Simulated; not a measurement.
# Ir_Mo in Na2MoO4 (Fd-3m), charge −2, part 2 of 3

How does the lattice of Na2MoO4 (Fd-3m) respond to Ir_Mo at charge −2, and which states lie at the filling edge? The model is a cell of 56 host atoms with 1 Mo taken out and 1 Ir put in.

Plane-wave PAW DFT, PBEsol; relaxation and single points of a defect supercell at fixed charge in a uniform background.

So far: The starting structure; Relaxation, PBEsol.

**3. Levels and charges at this geometry**

Level of this step: plane-wave PAW DFT, PBEsol; single point of a charged defect supercell on the structure relaxed with PBEsol; PAW set soft_1.

This run also reports how far each state near the gap is spread, and the spin density at the nuclei.

Input file qm2_M1.point/input.yaml:

```yaml
crystal:
  checkpoint: "../qm2_M1.relax_smeared.run"
  host: checkpoint
total_charge: -2
basis:
  ecutwfc: 420
  xc_grid: 2
hamiltonian:
  xc: pbesol
  pseudopotentials: { kind: paw, paw: { folder: soft_1 }, xc_functional: pbe }
kpoints:
  mp_grid: { grid: [1, 1, 1] }
magnetization:
  spin_polarized: true
  initial_magnetization: 1
  spin_locking: { lock_magnetization: hard }
scf:
  occupations: { method: fermi_dirac, width: 0.01 }
  max_iter: 80
output:
  forces: true
  eigenvalues: true
  charged_corrections:
    epsilon: 2.94
    static_epsilon: 6.43
    defect_position: [0.5, 0.5, 0.5]
  eigenstates: { localisation: true }
  populations: true
  efg: {}
  band_densities: [{ bands: [v1, v1] }, { bands: [c1, c1] }]
  write_density: true
  write_potential: true
  volumetric_format: npy
  elf: true
checkpoint:
  read: "../qm2_M1.relax_smeared.run"
  write: "../qm2_M1.point.run"
  compress: false
  write_wavefunctions: false
  write_every: 100000
```

Started as:

```bash
dft run input.yaml --threads 4 --pin off --max-ram 7536MiB --backend cpu --events-out ev --progress --plain --runs-dir out
```

Numbers of over 12 decimals in the logs are rounded to 6 here.

The log of the run:

```text
[...]
crystal.checkpoint: the structure is that of <dir>, a `relax` run, at its step 12: its result, under pbesol at a charge of -2 e; 56 atoms read, 0 with a starting moment; crystal.structure_sha256 for this input is
Mo, Ir: output.efg is read without spin–orbit coupling, which moves field gradients at and beside such atoms by some per cent and up to a factor of two; PAW files take it under magnetization.noncollinear and magnetization.spin_orbit
[...]
Crystal: 56 atoms, lattice volume = 750.087 Å³
Basis set: ecut = 420 eV, 14771 PW (Γ), exchange–correlation on 128×128×128 points (8 copies of the dense FFT grid, shifted against one another)
Bands: 283, of which v1, the nominal top of the filled ones, is band 227 counted from 1 (226 counted from 0)
Symmetry: 1 space group operations
[...]
k-points: 1
[...]
Stability of the state it starts from, as read at its close in the collinear treatment: not read negative (Ritz values of 1 − χ₀K, real part plus size of imaginary part, from 1.0 to 1.2, by its mixing steps under no symmetry); [...]
Starting moments: Σ|m| = 1 μB on 56 of 56 sites; this step starts from the density that it was given
[...]
SCF iter   1: F=—  HF=-87655.218810 eV  |F-HF|=—  |Δ(HF+E_count)|=         —  Δρ=8.40e-7 (↑8.40e-7 ↓8.21e-7)  dr2=3.53e-8  dr2_m=8.88e-11  M=1.000 μB ∫|m|=1.100 μB  β_m=0.30  ethr=2.47e-11  ⟨swp⟩=3.0  Hψ=886  notcnv=0
[...]
spin=Collinear: Resta preconditioning applied to the charge; magnetization (m = ρ↑ − ρ↓) channel mixes plain (no charge-response kernel on spin).
SCF iter   2: F=-87655.218810 eV  HF=-87655.218810 eV  |F-HF|=6.55e-10  |Δ(HF+E_count)|=   5.40e-9  Δρ=2.31e-7 (↑2.31e-7 ↓2.28e-7)  dr2=1.44e-9  dr2_m=7.29e-12  M=1.000 μB ∫|m|=1.100 μB  ethr=7.80e-12  ⟨swp⟩=6.0  Hψ=2583  notcnv=0
SCF 1 converged in 2 iterations: F = -87655.218810 eV  dr2 = 1.44e-9
[...]
SCF converged after 2 iterations
[...]
Magnetization: 1.0000 μB (227.0000 up, 226.0000 down)
Absolute magnetization: 1.1048 μB (∫|ρ↑−ρ↓|, with the PAW one-centre terms)
[...]
Per-site moments (μB) at R_I (Å): [(0.000351966, 0.973595), (8.995768798142767e-6, 0.937994), (0.00311242, 0.918890), [... 53 left out ...]
Free energy (F): -87655.218810 eV
[...]
Internal energy: -87655.218810 eV  (E = F + TS)
E sigma→0 (E₀):  -87655.218810 eV
Entropy (-TS):   -0.000000 eV (-0.000 meV/atom)
Fermi energy:    8.214061 (↑ 8.216479, ↓ 8.164433) eV
[...]
--- Forces (eV/Å), atoms counted from 1 ---
  atom   1  Na     0.00012204    -0.00072731    -0.00024909
  atom   2  Na     0.00035384    -0.00063680    -0.00036509
  atom   3  Na    -0.00123124    -0.00345345    -0.00092274
  atom   4  Na    -0.00030713    -0.00033578     0.00074854
  [... 2 atoms left out ...]
  atom   7  Na    -0.00090128     0.00097388     0.00434795
  atom   8  Na     0.00000695    -0.00096100     0.00085782
  [... 2 atoms left out ...]
  atom  11  Na     0.00378047     0.00097196    -0.00098086
  [... 8 atoms left out ...]
  atom  20  Ir    -0.00667148     0.00619196    -0.00581555
  [... 9 atoms left out ...]
  atom  30  O      0.00036551    -0.00052007    -0.00301290
  [... 5 atoms left out ...]
  atom  36  O     -0.00276767    -0.00006584    -0.00056276
  [... 2 atoms left out ...]
  atom  39  O      0.00245328    -0.00254356     0.00322796
  [... 9 atoms left out ...]
  atom  49  O     -0.00045963     0.00319724    -0.00030899
  [... 7 atoms left out ...]
  max |Σ_I F_I| component: 3.47e-5 eV/Å
--- PAW observables at the nuclei: V_zz in 10²¹ V/m², potentials from the cell's mean, atoms counted from 1 ---
  [... 4 lines on atoms farther from the defect left out ...]
  atom   3  Na V_zz =    +1.443165   η = 0.9855   by run symmetry: allowed
            electrostatic potential = -979.158231 V   contact ρ = 5895.544907 e/Å³   contact ρ_s (e/Å³): all electrons +0.173239, valence +0.169816
  atom   4  Na V_zz =    +1.073154   η = 0.7175   by run symmetry: allowed
[...]
atom   7  Na V_zz =    +1.440888   η = 0.9848   by run symmetry: allowed
[...]
atom   8  Na V_zz =    +1.074245   η = 0.7196   by run symmetry: allowed
[...]
atom  11  Na V_zz =    +1.442766   η = 0.9855   by run symmetry: allowed
[...]
atom  20  Ir V_zz =   -65.481007   η = 0.0001   by run symmetry: allowed
[...]
atom  30  O  V_zz =   -11.976501   η = 0.7743   by run symmetry: allowed
[...]
atom  36  O  V_zz =   -11.982696   η = 0.7740   by run symmetry: allowed
[...]
atom  39  O  V_zz =   +12.473267   η = 0.0006   by run symmetry: allowed
[...]
atom  49  O  V_zz =   -11.985812   η = 0.7739   by run symmetry: allowed
[...]
--- Charged-cell corrections in eV (Makov–Payne, q = -2.000 e, ε = 2.940 of the electrons, 6.430 with the ions) ---
[...]
E_corr1          = +3.058925  (monopole, q²α_M/2εL)
  F Makov-Payne    = n/a  (the rows are of the electrons' constant alone; dft place-levels tells what screens the charge)
[...]
--- Band table (eV) ---
[...]
--- Löwdin populations: 56 sites ---
  site symbol       q [e]    m [muB]
     0     Na      8.2687     0.0006
     1     Na      8.2779     0.0004
     2     Na      8.2896     0.0080
     3     Na      8.2779     0.0004
  [... 2 atoms left out ...]
     6     Na      8.2896     0.0080
     7     Na      8.2780     0.0004
  [... 2 atoms left out ...]
    10     Na      8.2896     0.0080
  [... 8 atoms left out ...]
    19     Ir     15.6533     0.3819
  [... 9 atoms left out ...]
    29      O      6.8743     0.0217
  [... 5 atoms left out ...]
    35      O      6.8742     0.0216
  [... 2 atoms left out ...]
    38      O      7.0295     0.2959
  [... 9 atoms left out ...]
    48      O      6.8742     0.0215
  [... 7 atoms left out ...]
  spilling = 0.004983 (of n_electrons = 453.000000)
--- Band densities, each state counted as filled ---
  window                                       electrons  max residual (eV)  cut levels
  bands: [v1, v1]                    1.000000 + 1.000000             2.6e-5           1
  bands: [c1, c1]                    1.000000 + 1.000000             2.9e-5           2
```

It took 16 s on 4 threads of Arm Neoverse V1, shared host; peak memory 1.4 GiB; 57 s of CPU time.

States next to the filling edge at the first k-point, on the run's own zero (eigenstates.tsv). The participation number counts the atoms that a state is spread over, of 56; bands count from 0.

| spin | band | energy (eV) | occupation | participation | largest share on | share |
| --- | --- | --- | --- | --- | --- | --- |
| down | 220 | 4.610 | 1.00 | 3.9 | O49 | 0.29 |
| down | 221 | 4.638 | 1.00 | 6.2 | O30 | 0.22 |
| down | 222 | 6.271 | 1.00 | 2.1 | O39 | 0.67 |
| down | 223 | 6.271 | 1.00 | 2.1 | O39 | 0.67 |
| down | 224 | 7.927 | 1.00 | 3.5 | Ir20 | 0.48 |
| down | 225 | 7.927 | 1.00 | 3.5 | Ir20 | 0.48 |
| down | 226 | 8.402 | 0.00 | 13.0 | Mo18 | 0.18 |
| down | 227 | 8.402 | 0.00 | 13.0 | Mo19 | 0.21 |
| down | 228 | 8.465 | 0.00 | 9.3 | Mo17 | 0.18 |
| down | 229 | 8.494 | 0.00 | 9.9 | Mo21 | 0.17 |
| down | 230 | 8.514 | 0.00 | 10.0 | Mo22 | 0.22 |
| up | 221 | 4.598 | 1.00 | 3.9 | O49 | 0.29 |
| up | 222 | 6.104 | 1.00 | 2.1 | O39 | 0.68 |
| up | 223 | 6.105 | 1.00 | 2.1 | O39 | 0.68 |
| up | 224 | 7.782 | 1.00 | 3.5 | Ir20 | 0.48 |
| up | 225 | 7.782 | 1.00 | 3.5 | Ir20 | 0.48 |
| up | 226 | 8.043 | 1.00 | 5.3 | Ir20 | 0.36 |
| up | 227 | 8.397 | 0.00 | 13.1 | Mo18 | 0.18 |
| up | 228 | 8.397 | 0.00 | 13.1 | Mo19 | 0.19 |
| up | 229 | 8.467 | 0.00 | 9.9 | Mo17 | 0.17 |
| up | 230 | 8.503 | 0.00 | 10.3 | Mo22 | 0.21 |
| up | 231 | 8.503 | 0.00 | 10.3 | Mo22 | 0.21 |

Under PBEsol at the zone centre alone, the highest filled state is spin up, spread over 5 of 56 atoms, and the lowest empty one, 0.35 eV above it, is spin up, spread over 13 of 56 atoms.

Valence electrons by atom (Löwdin), nearest atoms first, with the excess over far atoms of the same element, which can also hold differences between inequivalent host sites (the log counts sites from 0):

| atom | distance from the centre (Å) | electrons | excess |
| --- | --- | --- | --- |
| Ir20 | 0.38 | 15.653 | - |
| O39 | 1.74 | 7.030 | 0.321 |
| O36 | 1.92 | 6.874 | 0.166 |
| O30 | 1.93 | 6.874 | 0.166 |
| O49 | 1.93 | 6.874 | 0.166 |
| Na11 | 3.56 | 8.290 | 0.019 |
| Na7 | 3.56 | 8.290 | 0.019 |
| Na3 | 3.56 | 8.290 | 0.019 |

The largest moments in the atoms' spheres: O39 0.23, Ir20 0.19, O30 0.02, O36 0.02, O49 0.02, Mo22 0.02 μB.

Contact couplings A = (2/3) μ0 ge μB gN μN ρs / (2S h), for each element's most abundant magnetic isotope:

| atom | isotope | distance from the centre (Å) | contact spin density (e/Å³) | A (MHz) |
| --- | --- | --- | --- | --- |
| Ir20 | 193Ir | 0.38 | 12.5 | 161.5 |
| O39 | 17O | 1.74 | 1.17 | -104.9 |
| Na3 | 23Na | 3.56 | 0.173 | 30.4 |
| Na11 | 23Na | 3.56 | 0.173 | 30.4 |
| Na7 | 23Na | 3.56 | 0.173 | 30.3 |
| O46 | 17O | 5.59 | 0.249 | -22.3 |
| Mo22 | 95Mo | 3.79 | 0.480 | -20.8 |
| O31 | 17O | 5.07 | 0.100 | -9.0 |
| O35 | 17O | 5.08 | 0.100 | -9.0 |
| O51 | 17O | 5.07 | 0.100 | -9.0 |

Spin density in the ac plane at fractional y = 0.500, through the centre, with atoms of Mo and Ir within 0.45 Å of it.

Values in e/Å³, 13 rows by 16 columns, each cell a mean:
```
0.00 0.00 0.00 0.00 0.00 0.00 0.00 0.00 0.00 0.00 0.00 0.00 0.00 0.00 0.00 0.00
0.00 0.00 0.00 0.00 0.00 0.00 0.00 0.00 0.00 0.00 0.00 0.00 0.00 0.00 0.00 0.00
0.00 0.00 0.00 0.00 0.00 0.00 0.00 0.00 0.00 0.00 0.00 0.00 0.00 0.00 0.00 0.00
0.00 0.00 0.00 0.00 0.00 0.00 0.00 0.00 0.00 0.00 0.00 0.00 0.00 0.00 0.00 0.00
0.00 0.00 0.00 0.00 0.00 0.00 0.00 0.00 0.00 0.00 0.00 0.00 0.00 0.00 0.00 0.00
0.00 0.00 0.00 0.00 0.00 0.00 0.01 0.02 0.07 0.00 0.00 0.00 0.00 0.00 0.00 0.00
0.00 0.00 0.00 0.00 0.00 0.00 0.03 0.09 0.21 0.02 0.00 0.00 0.00 0.00 0.00 0.00
0.00 0.00 0.00 0.00 0.00 0.01 0.02 0.03 0.04 0.00 0.00 0.00 0.00 0.00 0.00 0.00
0.00 0.00 0.00 0.00 0.00 0.01 0.01 0.01 0.00 0.00 0.00 0.00 0.00 0.00 0.00 0.00
0.00 0.00 0.00 0.00 0.00 0.00 0.00 0.00 0.00 0.00 0.00 0.00 0.00 0.00 0.00 0.00
0.00 0.00 0.00 0.00 0.00 0.00 0.00 0.00 0.00 0.00 0.00 0.00 0.00 0.00 0.00 0.00
0.00 0.00 0.00 0.00 0.00 0.00 0.00 0.00 0.00 0.00 0.00 0.00 0.00 0.00 0.00 0.00
0.00 0.00 0.00 0.00 0.00 0.00 0.00 0.00 0.00 0.00 0.00 0.00 0.00 0.00 0.00 0.00
```
Columns run along a (9.1 Å), rows up along c (9.1 Å). Atoms in or near the plane, at fractional coordinates: Mo at (0.00, 0.00), Ir at (0.48, 0.48).

Electrostatic potential energy in the ac plane at fractional y = 0.500, through the centre, with atoms of Mo and Ir within 0.45 Å of it. With pseudopotentials it is smooth inside the atoms' cores, unlike the true potential.

Values in eV, 13 rows by 16 columns, each cell a mean:
```
-44 -20   5  10  10   9   8   8   8   8   8  10  10   8  -7 -40
 -3   4   9  11  10   8   7   8   8   7   7   9  11  10   6   0
 10  10  11  11  10  10   9  10   9   9   9  10  11  11  10  10
 10  10   9  10  11  11  12  12  12  12  12  11  10  10  10  10
  9   8   8   9  11  11  10  10  11  12  12  12  10   8   7   9
  8   8   8   9  11   9  -3 -20 -12   6  12  12  10   8   7   8
  8   8   8  10  10   6 -28 -48 -45  -6  11  12  11   8   8   8
  8   8   8   9  11   9 -11 -37 -31   0  11  12  10   8   7   8
  9   8   8  10  11  11   9   5   6   9  11  12  10   8   8   9
 10  10  10  10  10  11  11  10  10  10  11  11  10  10  10  10
  9  10  10  11  10   9   9   9   9   8   8   9  10  11  10   9
-15  -1   8  10  10   8   8   8   8   7   8   9  10   9   3 -11
-47 -27   4  10  10   9   8   8   8   8   9  10  10   8 -11 -46
```
Columns run along a (9.1 Å; values clipped at the 3rd and 97th percentile), rows up along c (9.1 Å). Atoms in or near the plane, at fractional coordinates: Mo at (0.00, 0.00), Ir at (0.48, 0.48).

Valence density in the ac plane at fractional y = 0.500, through the centre, with atoms of Mo and Ir within 0.45 Å of it. It is the smooth field of the valence electrons, not physical close to the nuclei.

Ten steps, logarithmic in the rise over the least value, from '_' (0.0 e/Å³) to '@' (8.9 e/Å³), each cell a mean:
```
@@%%++--..______________________________..::==##@@
##**==--::..______..____________________..::--++##
==----::::..____......________......____..::------
..::::::..______......________......____..::::::::
__......__________________________________........
__________________________________________________
__________________....________....________________
____......______..............::....______....____
____......____....::::::::::::::::..____......____
____......____....::--====------::..______....____
________________..--++####**==--::..______________
______________..::==##@@@@%%++--..________________
______________..::++%%@@@@@@**--....______________
____......____..::==##%%@@##++--::..______________
____......____..::--==****==--::::..______......__
____......______..::::----::::::::..______......__
______..________..................________________
__________________________________________________
__________________________________________________
..........______......________....________........
::::::::....____......________......____..::::--::
**++----::..____......________....______..::--==++
%%##++--..______________________________..::--**%%
@@%%**--..______________________________..::==##@@
```
Columns run along a (9.1 Å), rows up along c (9.1 Å). Atoms in or near the plane, at fractional coordinates: Mo at (0.00, 0.00), Ir at (0.48, 0.48).

[end of part 2 of 3]

[Logs are printed without paths, hosts, clocks, repeated set-up lines and the standing remarks that a program may print on its own settings, such as how far it seeks lower states.]

[Hosts, paths, dates, database ids (printed as entryN), source tags and the programs' standing remarks are cut or masked in the printed files.]

[A defect's name tells the site on which it was built; relaxed atoms can leave that site.]

[For some hosts the program warned that the k-mesh of the response run may be too coarse for force constants and the static dielectric constant; such warnings are not shown here.]
